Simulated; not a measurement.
# Band gap of LiBH4 (P6_3mc) from density functionals to GW, part 2 of 2

What gap does each level of theory give for LiBH4 (P6_3mc), and in what time?

Density functionals, hybrids and G0W0, plane waves, PAW. Known limits of the many-body steps: finite bands, screening cutoff and k mesh; no spin-orbit coupling in G0W0.

So far. Step 5 (HSE06 on the 6×6×2 mesh): Over mesh and listed points the gap is 8.052 eV, from k = Γ to k = (0.000, -0.500, 0.250). The least direct gap found is 8.256 eV, at k = Γ. On the 6×6×2 mesh alone the same run gives 8.079 eV, so that mesh misses an edge of HSE06: 8.079 − 8.052 = +0.027 eV. HSE06 against PBE: 8.052 − 6.798 = +1.254 eV. The runs also differ in mesh (6×6×4 and 6×6×2), so how much of this comes from the functional alone is not known.

In doubt: masses and optical values from hybrid runs of this build are listed as unsure (step 9), which bears on the screening that GW takes from such a start.

**7. DDH-PBE0 on the 6×6×2 mesh**

The input asks for a share of exact exchange of one over the crystal's ε∞, which the program works out first.

This step: DFT, dielectric-dependent PBE0 (fraction 1/eps_inf of PBE), plane waves, PAW.

The input, input.yaml:

```yaml
crystal:
  lattice:
    - [4.2027826574, 0.0, 0.0]
    - [-2.1013913287, 3.6397165479, 0.0]
    - [0.0, 0.0, 7.42011763]
  atoms:
    - { symbol: Li, position: [0.33333333, 0.66666667, 0.11395377] }
    - { symbol: Li, position: [0.66666667, 0.33333333, 0.61395377] }
    - { symbol: B, position: [0.33333333, 0.66666667, 0.53559728] }
    - { symbol: B, position: [0.66666667, 0.33333333, 0.03559728] }
    - { symbol: H, position: [0.33333333, 0.66666667, 0.3712784] }
    - { symbol: H, position: [0.66666667, 0.33333333, 0.8712784] }
    - { symbol: H, position: [0.17516141, 0.35032282, 0.59138218] }
    - { symbol: H, position: [0.64967718, 0.82483859, 0.59138218] }
    - { symbol: H, position: [0.17516141, 0.82483859, 0.59138218] }
    - { symbol: H, position: [0.82483859, 0.64967718, 0.09138218] }
    - { symbol: H, position: [0.35032282, 0.17516141, 0.09138218] }
    - { symbol: H, position: [0.82483859, 0.17516141, 0.09138218] }
  host: atoms
kpoints:
  mp_grid: { grid: [6, 6, 2] }
  band_path:
    path:
      - [0.0, 0.0, 0.0]
      - [0.5, 0.0, 0.0]
      - [0.3333333333, 0.3333333333, 0.0]
      - [0.0, 0.0, 0.5]
      - [0.5, 0.0, 0.5]
      - [0.3333333333, 0.3333333333, 0.5]
      - [0.0, -0.5, 0.25]
    npoints: 1
hamiltonian:
  xc:
    exchange: pbe
    correlation: pbe
    exx: { coeff: inverse_dielectric }
scf:
  occupations: { method: fixed }
  n_extra_bands: 8
output:
  forces: true
  stress: true
  eigenvalues: true
```

On the command line:

```console
> dft run input.yaml --threads 3 --pin off --max-ram 64512MiB --backend cuda --events-out ev --progress --plain --runs-dir out --devices 1 --max-vram 24GiB  # rebuilt from the run's record
```

Numbers of over 12 decimals in the logs are rounded to 6 here.

Log:

```text
[...]
the fraction of exact exchange is that of a crystal of Li2B2H8
GPUs: using 1 of 1 available (devices: 1).
[...]
a weight of exact exchange comes from the crystal, and the text's number only plans the run
Solving k-mesh 6×6×4 for the fraction of exact exchange
[...]
--- Band table (eV; the first three rows and the last of 14) ---
  k-point 0: bands = [... 6 lower, -5.1622, -5.1622, -5.1433, -5.1433, 5.2785, 5.9200, 6.7989, 6.8796, ... 4 higher]
  k-point 1: bands = [... 6 lower, -5.1523, -5.1523, -5.1523, -5.1523, 5.7900, 5.7900, 6.9436, 6.9436, ... 4 higher]
  k-point 2: bands = [... 6 lower, -5.6217, -5.3630, -5.3611, -5.2238, 5.5983, 5.9074, 6.7598, 6.9544, ... 4 higher]
  k-point 13: bands = [... 6 lower, -6.3831, -6.3831, -5.4830, -5.4830, 6.0715, 6.0715, 6.9276, 6.9276, ... 4 higher]
[key lines of the parts left out:]
Free energy (F): -853.508817 eV
Fermi energy:    -5.143260 eV
P = ⅓ Tr σ = -1.2512 GPa (-12.512 kbar)
```

The job ended after 30 s (1 × NVIDIA H100 80GB HBM3 (shared by 3 runs) with 3 threads of AMD EPYC 7R13 (Zen 3), shared host; peak memory 2 GiB).

Numbers from this step:

| Item | Value |
| --- | --- |
| gap | 10.17 eV |
| valence top at | Γ |
| conduction bottom at | k = (0.000, -0.500, 0.250) |
| least direct gap | 10.42 eV |
| exact-exchange fraction | 0.4183 |

Over mesh and listed points the gap is 10.169 eV, from k = Γ to k = (0.000, -0.500, 0.250). The least direct gap found is 10.422 eV, at k = Γ. On the 6×6×2 mesh alone the same run gives 10.194 eV, so that mesh misses an edge of DDH-PBE0: 10.194 − 10.169 = +0.025 eV. DDH-PBE0 against PBE0: 10.169 − 8.804 = +1.365 eV, with the same mesh, files and cutoff, and both edges at the same k points. The program's warnings for this run: stress exchange threshold loose; stress scf threshold loose.

**8. G0W0@PBE, 6×6×2 mesh, 473 empty bands, screening to 150 eV**

G0W0 replaces the xc potential by a self-energy built once from the orbitals of the start. Levels are corrected in the window of bands that the input names, at points of the mesh.

This step: G0W0 on PBE, plane waves, PAW.

input.yaml, as its differences from that of step 7:

```diff
@@ -18,26 +18,13 @@
     - { symbol: H, position: [0.82483859, 0.17516141, 0.09138218] }
-  host: atoms
 kpoints:
   mp_grid: { grid: [6, 6, 2] }
-  band_path:
-    path:
-      - [0.0, 0.0, 0.0]
-      - [0.5, 0.0, 0.0]
-      - [0.3333333333, 0.3333333333, 0.0]
-      - [0.0, 0.0, 0.5]
-      - [0.5, 0.0, 0.5]
-      - [0.3333333333, 0.3333333333, 0.5]
-      - [0.0, -0.5, 0.25]
-    npoints: 1
 hamiltonian:
-  xc:
-    exchange: pbe
-    correlation: pbe
-    exx: { coeff: inverse_dielectric }
+  xc: pbe
 scf:
   occupations: { method: fixed }
-  n_extra_bands: 8
-output:
-  forces: true
-  stress: true
-  eigenvalues: true
+gw:
+  n_empty_bands: 473
+  ecut_chi: 150.0
+  qp_bands: [v4, c4]
+  qp_kpoints: band_edges
+  screening: { model: contour_deformation }
```

Log:

```text
GPUs: using 1 of 1 available (devices: 1).
[...]
GPU FFT provider: cuFFT
GPU libraries: cuBLAS 13.8.2, cuFFT 12.4.0, cuSOLVER 12.3.4
Crystal: 12 atoms, lattice volume = 113.505 Å³
Basis set: ecut = 420 eV, 2191 PW (Γ)
Bands: 22, of which v1, the nominal top of the filled ones, is band 10 counted from 1 (9 counted from 0)
Symmetry: 12 space group operations
[...]
k-points: 14 of 72
[...]
0    14      5.4454    -3.7017    -3.3878    -8.3007  0.8474     6.6691     6.6565  root
[...]
13    11      4.8545    -2.8191    -3.1455    -6.8184  0.8540     5.7144     5.7083  root
    13    12      4.8545    -2.8191    -3.1455    -6.8184  0.8540     5.7144     5.7083  root
    13    13      5.6554    -3.2069    -3.3268    -7.4501  0.8468     6.5793     6.5718  root
    13    14      5.6554    -3.2069    -3.3268    -7.4501  0.8468     6.5793     6.5718  root
[key lines of the parts left out:]
SCF converged after 6 iterations
Free energy (F): -851.888757 eV
Fermi energy:    -2.924752 eV
```

It took 22 s on 1 × NVIDIA H100 80GB HBM3 (shared by 3 runs) with 3 threads; peak memory 1.8 GiB.

This step gave:

```yaml
bands_summed: 483
rpa_eps_infinity_on_this_mesh_eigenvalues: 2.135, 2.267, 2.267
plane_waves_in_the_screening_matrix: 489
g0w0_gap_over_the_corrected_points: 9.740 eV
k_of_the_valence_top: 0, 0, 0
k_of_the_conduction_bottom: 0, -0.5, 0
starting_gap_on_the_mesh: 6.831 eV
z_at_the_valence_top: 0.8040
z_at_the_conduction_bottom: 0.8555
least_direct_g0w0_gap_over_the_corrected_points: 9.971 eV
```

Over all 14 irreducible mesh points the G0W0 gap is 9.740 eV, from k = Γ to k = (0.000, -0.500, 0.000). The PBE gap of this run on the mesh is 6.831 eV. The two states that bound the G0W0 gap lie that far apart at the start, so the correction of the gap is 9.740 − 6.831 = +2.909 eV.

**9. G0W0@HSE06, 6×6×2 mesh, 473 empty bands, screening to 150 eV**

This step: G0W0 on HSE06, plane waves, PAW.

input.yaml, as its differences from that of step 8:

```diff
@@ -21,3 +21,3 @@
 hamiltonian:
-  xc: pbe
+  xc: hse06
 scf:
```

Log:

```text
GPUs: using 1 of 1 available (devices: 1).
[...]
GPU FFT provider: cuFFT
GPU libraries: cuBLAS 13.8.2, cuFFT 12.4.0, cuSOLVER 12.3.4
Crystal: 12 atoms, lattice volume = 113.505 Å³
Basis set: ecut = 420 eV, 2191 PW (Γ)
Bands: 22, of which v1, the nominal top of the filled ones, is band 10 counted from 1 (9 counted from 0)
Symmetry: 12 space group operations
[...]
k-points: 14 of 72
[...]
0    13      5.8610    -3.5910    -3.1535    -7.6510  0.8680     6.7727     6.7675  root
     0    14      5.9352    -3.5968    -3.1290    -7.7036  0.8686     6.9190     6.9129  root
[...]
13    11      5.2249    -2.6729    -2.8991    -6.2491  0.8749     5.9049     5.9020  root
    13    12      5.2249    -2.6729    -2.8991    -6.2491  0.8749     5.9049     5.9020  root
    13    13      6.0591    -2.9494    -3.0349    -6.6805  0.8696     6.7584     6.7552  root
    13    14      6.0591    -2.9494    -3.0349    -6.6805  0.8696     6.7584     6.7552  root
[key lines of the parts left out:]
Free energy (F): -852.621891 eV
Fermi energy:    -3.843957 eV
```

It took 43 s on 1 × NVIDIA H100 80GB HBM3 (shared by 3 runs) with 3 threads; peak memory 2.1 GiB.

Numbers from this step:

- bands summed: 483
- RPA ε∞ on this mesh (eigenvalues): 1.974, 2.075, 2.075
- plane waves in the screening matrix: 489
- G0W0 gap over the corrected points: 10.32 eV
- k of the valence top: 0, 0, 0
- k of the conduction bottom: 0, -0.5, 0
- starting gap on the mesh: 8.079 eV
- Z at the valence top: 0.8306
- Z at the conduction bottom: 0.8762
- least direct G0W0 gap over the corrected points: 10.58 eV

Over all 14 irreducible mesh points the G0W0 gap is 10.317 eV, from k = Γ to k = (0.000, -0.500, 0.000). The HSE06 gap of this run on the mesh is 8.079 eV. The two states that bound the G0W0 gap lie that far apart at the start, so the correction of the gap is 10.317 − 8.079 = +2.238 eV. G0W0@HSE06 against G0W0@PBE with 483 bands: 10.317 − 9.740 = +0.577 eV, with the same mesh, files and cutoffs, and both edges at the same k points.

**10. G0W0@LDA, 6×6×2 mesh, 473 empty bands, screening to 150 eV**

This step: G0W0 on LDA, plane waves, PAW.

input.yaml, as its differences from that of step 9:

```diff
@@ -21,3 +21,3 @@
 hamiltonian:
-  xc: hse06
+  xc: lda
 scf:
```

Log:

```text
GPUs: using 1 of 1 available (devices: 1).
[...]
GPU FFT provider: cuFFT
GPU libraries: cuBLAS 13.8.2, cuFFT 12.4.0, cuSOLVER 12.3.4
Crystal: 12 atoms, lattice volume = 113.505 Å³
Basis set: ecut = 420 eV, 2191 PW (Γ)
Bands: 22, of which v1, the nominal top of the filled ones, is band 10 counted from 1 (9 counted from 0)
Symmetry: 12 space group operations
[...]
k-points: 14 of 72
[...]
0    14      5.0103    -3.7072    -3.5210    -8.6209  0.8408     6.4212     6.4029  root
[...]
13    11      4.3096    -2.8332    -3.2928    -7.2802  0.8471     5.4764     5.4639  root
    13    12      4.3096    -2.8332    -3.2928    -7.2802  0.8471     5.4764     5.4639  root
    13    13      5.1057    -3.1717    -3.4535    -7.8100  0.8405     6.3045     6.2906  root
    13    14      5.1057    -3.1717    -3.4535    -7.8100  0.8405     6.3045     6.2906  root
[key lines of the parts left out:]
SCF converged after 6 iterations
Free energy (F): -831.083074 eV
Fermi energy:    -3.016120 eV
```

Run time: 14 s. Hardware: 1 × NVIDIA H100 80GB HBM3 (shared by 3 runs) with 3 threads; peak memory 1.8 GiB; 23 s of CPU time.

Numbers from this step:

```yaml
bands_summed: 483
rpa_eps_infinity_on_this_mesh_eigenvalues: 2.251, 2.393, 2.393
plane_waves_in_the_screening_matrix: 489
g0w0_gap_over_the_corrected_points: 9.481 eV
k_of_the_valence_top: 0, 0, 0
k_of_the_conduction_bottom: 0, -0.5, 0
starting_gap_on_the_mesh: 6.400 eV
z_at_the_valence_top: 0.7973
z_at_the_conduction_bottom: 0.8493
least_direct_g0w0_gap_over_the_corrected_points: 9.708 eV
```

Over all 14 irreducible mesh points the G0W0 gap is 9.481 eV, from k = Γ to k = (0.000, -0.500, 0.000). The LDA gap of this run on the mesh is 6.400 eV. The two states that bound the G0W0 gap lie that far apart at the start, so the correction of the gap is 9.481 − 6.400 = +3.081 eV. G0W0@LDA against G0W0@HSE06 with 483 bands: 9.481 − 10.317 = −0.836 eV, with the same mesh, files and cutoffs, and both edges at the same k points.

**11. Gap and time by level**

Each gap is the least one over the points named; times are wall times on shared hosts, not benchmarks. A G0W0 time includes the run's own self-consistent start. Runs with listed points see these and the mesh alone, so an edge that moves elsewhere is missed. Rows marked * are further runs, not shown as steps, whose inputs differ from the G0W0 step on the same start in the columns given; solver thresholds can differ too.

```csv
level,mesh,"files, cutoff","bands summed, screening",points,gap (eV),valence top,conduction bottom,least direct gap (eV),time
LDA,6×6×4,"soft_2 PAW, 420 eV",-,mesh and listed points,6.355,Γ,"(0.000, -0.500, 0.250)",6.535,4.7 s
PBE,6×6×4,"soft_2 PAW, 420 eV",-,mesh and path,6.798,Γ,"(0.000, -0.500, 0.250)",6.929,10 s
r2SCAN,6×6×4,"soft_2 PAW, 500 eV",-,mesh and listed points,7.233,Γ,"(0.000, -0.500, 0.250)",7.450,5.3 s
HSE06,6×6×2,"soft_2 PAW, 420 eV",-,mesh and listed points,8.052,Γ,"(0.000, -0.500, 0.250)",8.256,25 s
PBE0,6×6×2,"soft_2 PAW, 420 eV",-,mesh and listed points,8.804,Γ,"(0.000, -0.500, 0.250)",9.007,18 s
DDH-PBE0,6×6×2,"soft_2 PAW, 420 eV",-,mesh and listed points,10.169,Γ,"(0.000, -0.500, 0.250)",10.422,30 s
G0W0@PBE*,6×6×2,"soft_2 PAW, 420 eV","177, 75 eV",all 14 irreducible mesh points,9.501,Γ,"(0.000, -0.500, 0.000)",9.766,7.7 s
G0W0@PBE,6×6×2,"soft_2 PAW, 420 eV","483, 150 eV",all 14 irreducible mesh points,9.740,Γ,"(0.000, -0.500, 0.000)",9.971,22 s
G0W0@HSE06,6×6×2,"soft_2 PAW, 420 eV","483, 150 eV",all 14 irreducible mesh points,10.317,Γ,"(0.000, -0.500, 0.000)",10.582,43 s
G0W0@LDA,6×6×2,"soft_2 PAW, 420 eV","483, 150 eV",all 14 irreducible mesh points,9.481,Γ,"(0.000, -0.500, 0.000)",9.708,14 s
```

**12. Outcome**

| Item | Value |
| --- | --- |
| LDA, over mesh and listed points | 6.355 eV |
| PBE, over mesh and path | 6.798 eV |
| r2SCAN, over mesh and listed points | 7.233 eV |
| HSE06, over mesh and listed points | 8.052 eV |
| PBE0, over mesh and listed points | 8.804 eV |
| DDH-PBE0, over mesh and listed points | 10.169 eV |
| G0W0@PBE (483 bands, 6×6×2), over all 14 irreducible mesh points | 9.740 eV |
| G0W0@HSE06, over all 14 irreducible mesh points | 10.317 eV |
| G0W0@LDA, over all 14 irreducible mesh points | 9.481 eV |
| known limits | finite bands, screening cutoff and k mesh; no spin-orbit coupling in G0W0 |

What this shows: The rows run from 6.355 eV (LDA) to 10.317 eV (G0W0@HSE06). They differ in mesh, plane-wave cutoff, bands and screening cutoff of G0W0 and the points over which the gap was sought as well as in level, so only pairs that share these are like for like. PBE against LDA: 6.798 − 6.355 = +0.443 eV, with the same mesh, files and cutoff, and both edges at the same k points. PBE0 against HSE06: 8.804 − 8.052 = +0.752 eV, with the same mesh, files and cutoff, and both edges at the same k points. DDH-PBE0 against PBE0: 10.169 − 8.804 = +1.365 eV, with the same mesh, files and cutoff, and both edges at the same k points. G0W0@HSE06 against G0W0@PBE with 483 bands: 10.317 − 9.740 = +0.577 eV, with the same mesh, files and cutoffs, and both edges at the same k points. G0W0@LDA against G0W0@HSE06 with 483 bands: 9.481 − 10.317 = −0.836 eV, with the same mesh, files and cutoffs, and both edges at the same k points. The dielectric-dependent hybrid took 0.418 of exact exchange, against 0.25 in PBE0. G0W0@PBE (483 bands, 6×6×2) moves the gap of its own start on the mesh by 9.740 − 6.831 = +2.909 eV, between the same two levels. Over mesh and path, PBE puts the conduction bottom at k = (0.000, -0.500, 0.250), where no G0W0 correction was computed. The G0W0 gap over the whole zone is therefore not known from this run; at its settings it can only be equal to or under the 9.740 eV found, and no correction is carried over from another point. For the start itself the gap is 6.798 eV over mesh and path and 6.831 eV on the mesh of the G0W0 run, in runs that differ in mesh (6×6×4 and 6×6×2). G0W0@HSE06 moves the gap of its own start on the mesh by 10.317 − 8.079 = +2.238 eV, between the same two levels. Over mesh and listed points, HSE06 puts the conduction bottom at k = (0.000, -0.500, 0.250), where no G0W0 correction was computed. The G0W0 gap over the whole zone is therefore not known from this run; at its settings it can only be equal to or under the 10.317 eV found, and no correction is carried over from another point. For the start itself the gap is 8.052 eV over mesh and listed points and 8.079 eV on the mesh of the G0W0 run. G0W0@LDA moves the gap of its own start on the mesh by 9.481 − 6.400 = +3.081 eV, between the same two levels. Over mesh and listed points, LDA puts the conduction bottom at k = (0.000, -0.500, 0.250), where no G0W0 correction was computed. The G0W0 gap over the whole zone is therefore not known from this run; at its settings it can only be equal to or under the 9.481 eV found, and no correction is carried over from another point. For the start itself the gap is 6.355 eV over mesh and listed points and 6.400 eV on the mesh of the G0W0 run, in runs that differ in mesh (6×6×4 and 6×6×2). For G0W0@PBE: from 177 bands and 75 eV to 483 bands and 150 eV the gap moves by 9.740 − 9.501 = +0.239 eV; bands and screening cutoff rise together, so their parts are not told apart. Two runs can't test a law of convergence, so the limit is not known. The other G0W0 rows are shown at one basis each (483 bands), so their distance from the limit is not known here. The G0W0 runs are scalar-relativistic. No pair of G0W0 runs that differ in the mesh alone is shown (6×6×2 is a supercell whose nearest images lie 15 Å apart), so the error from the mesh is not known here. G0W0 is shown with one set of atomic data (soft_2 PAW), so the error from the files is not known here.

[Paths, hosts, dates, memory and timing lines, banners, echoed tables and standing remarks are left out of the program output.]

[Logs are printed without paths, hosts, clocks, repeated set-up lines and the standing remarks that a program may print on its own settings, such as how far it seeks lower states.]

[Runs of the session that timed out or met a known fault of the program may be left out.]

[Cells called generated may have been cut or substituted from an entry of the Crystallography Open Database or the Materials Project.]

[Hosts, paths, dates, database ids (printed as entryN), source tags and the programs' standing remarks are cut or masked in the printed files.]

[Where an RPA ε∞ is given, it is that of the G0W0 mesh and is not shown converged in it. Names of k-points follow the symmetry that the program found, which can be lower than the space group named. Band edges on a path are those of the sampled points; other points can move an edge, and change direct to indirect where valleys lie close.]

[Hybrid gaps are those of their k-mesh and are not shown converged in it.]
